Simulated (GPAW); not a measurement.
The O K edge of atom 7 in Hg2MoO4 (C2/c), with 1 Mo at 1.74 Å (terminal, site symmetry 1), was computed in 2 ways: full core hole (charged cell) and half core hole. Program and functional: GPAW, LDA, without spin-orbit coupling, Gaussian full width 0.9 eV up to 4 eV, rising linearly to 3.5 eV at 25 eV; cells of 14 atoms.

Each run is counted from its own lowest empty level or Fermi level and scaled to a mean of 1 over its first 20 eV.

```csv
E (eV),run 1,run 2
-2.0,0.00,0.00
-1.5,0.00,0.00
-1.0,0.00,0.01
-0.5,0.11,0.28
0.0,0.96,1.87
0.5,2.82,3.18
1.0,3.08,1.85
1.5,1.81,0.89
2.0,1.02,0.71
2.5,0.82,0.78
3.0,0.84,1.15
3.5,1.25,2.02
4.0,1.83,2.17
4.5,1.80,1.41
5.0,1.41,1.01
5.5,1.19,0.89
6.0,1.11,0.89
6.5,0.98,0.89
7.0,0.85,0.83
7.5,0.76,0.77
8.0,0.69,0.73
8.5,0.70,0.75
9.0,0.80,0.84
9.5,0.89,0.95
10.0,0.92,0.99
10.5,0.86,0.94
11.0,0.79,0.85
11.5,0.76,0.81
12.0,0.76,0.81
12.5,0.74,0.80
13.0,0.71,0.76
13.5,0.69,0.73
14.0,0.69,0.72
14.5,0.69,0.73
15.0,0.68,0.73
15.5,0.65,0.72
16.0,0.61,0.69
16.5,0.58,0.66
17.0,0.57,0.66
17.5,0.59,0.69
18.0,0.64,0.75
18.5,0.71,0.82
19.0,0.77,0.91
19.5,0.84,0.98
20.0,0.89,1.04
20.5,0.93,1.08
21.0,0.95,1.09
21.5,0.94,1.08
22.0,0.92,1.04
22.5,0.89,0.99
23.0,0.84,0.94
23.5,0.78,0.88
24.0,0.73,0.82
24.5,0.69,0.78
25.0,0.66,0.75
25.5,0.64,0.74
26.0,0.64,0.74
26.5,0.65,0.75
27.0,0.66,0.77
27.5,0.67,0.79
28.0,0.69,0.81
28.5,0.70,0.83
29.0,0.72,0.85
29.5,0.74,0.88
30.0,0.76,0.90
30.5,0.78,0.92
31.0,0.80,0.94
31.5,0.81,0.95
32.0,0.82,0.96
```

**Question.** Which run is which?

Run 1: half core hole (area from −2 to 6 eV 9.8, main maxima 0.8 eV (3.29), 4.2 eV (1.90), 9.9 eV (0.92) and 21.2 eV (0.95)). Run 2: full core hole (charged cell) (area from −2 to 6 eV 9.3, main maxima 0.5 eV (3.18), 3.8 eV (2.28), 10.0 eV (0.99) and 21.0 eV (1.09)). 

Measured cost of the runs behind these results (GPAW, LDA, Hg2MoO4, 14 atoms, cutoff 500 eV), all on 4 MPI ranks of Intel Xeon Platinum 8488C (Sapphire Rapids), shared host:

| run | k-mesh | spectrum's k-mesh | empty bands | core hole | wall time |
| --- | --- | --- | --- | --- | --- |
| SCF | 2×2×3 | – | – | – | 39 s |
| core-level spectrum | 3×2×2 | 4×3×3 | 150 | FCH | 2.2 min |
| core-level spectrum | 3×2×2 | 4×3×3 | 150 | HCH | 2.2 min |

[Banner, clock and machine lines of the logs are left out without a mark of their own.]

[Logs are printed without paths, hosts, clocks, repeated set-up lines and the standing remarks that a program may print on its own settings, such as how far it seeks lower states.]

[Hosts, paths, dates, database ids (printed as entryN), source tags and the programs' standing remarks are cut or masked in the printed files.]

[Lists of maxima count a maximum above −3 eV only where it reaches 4 % of the highest in the window and stands out from its surroundings by 2 % of it (1.5 % where it reaches 55 %); shoulders and weaker maxima are passed over, and of the rest the first, up to two pre-edge ones and the few strongest are named.]
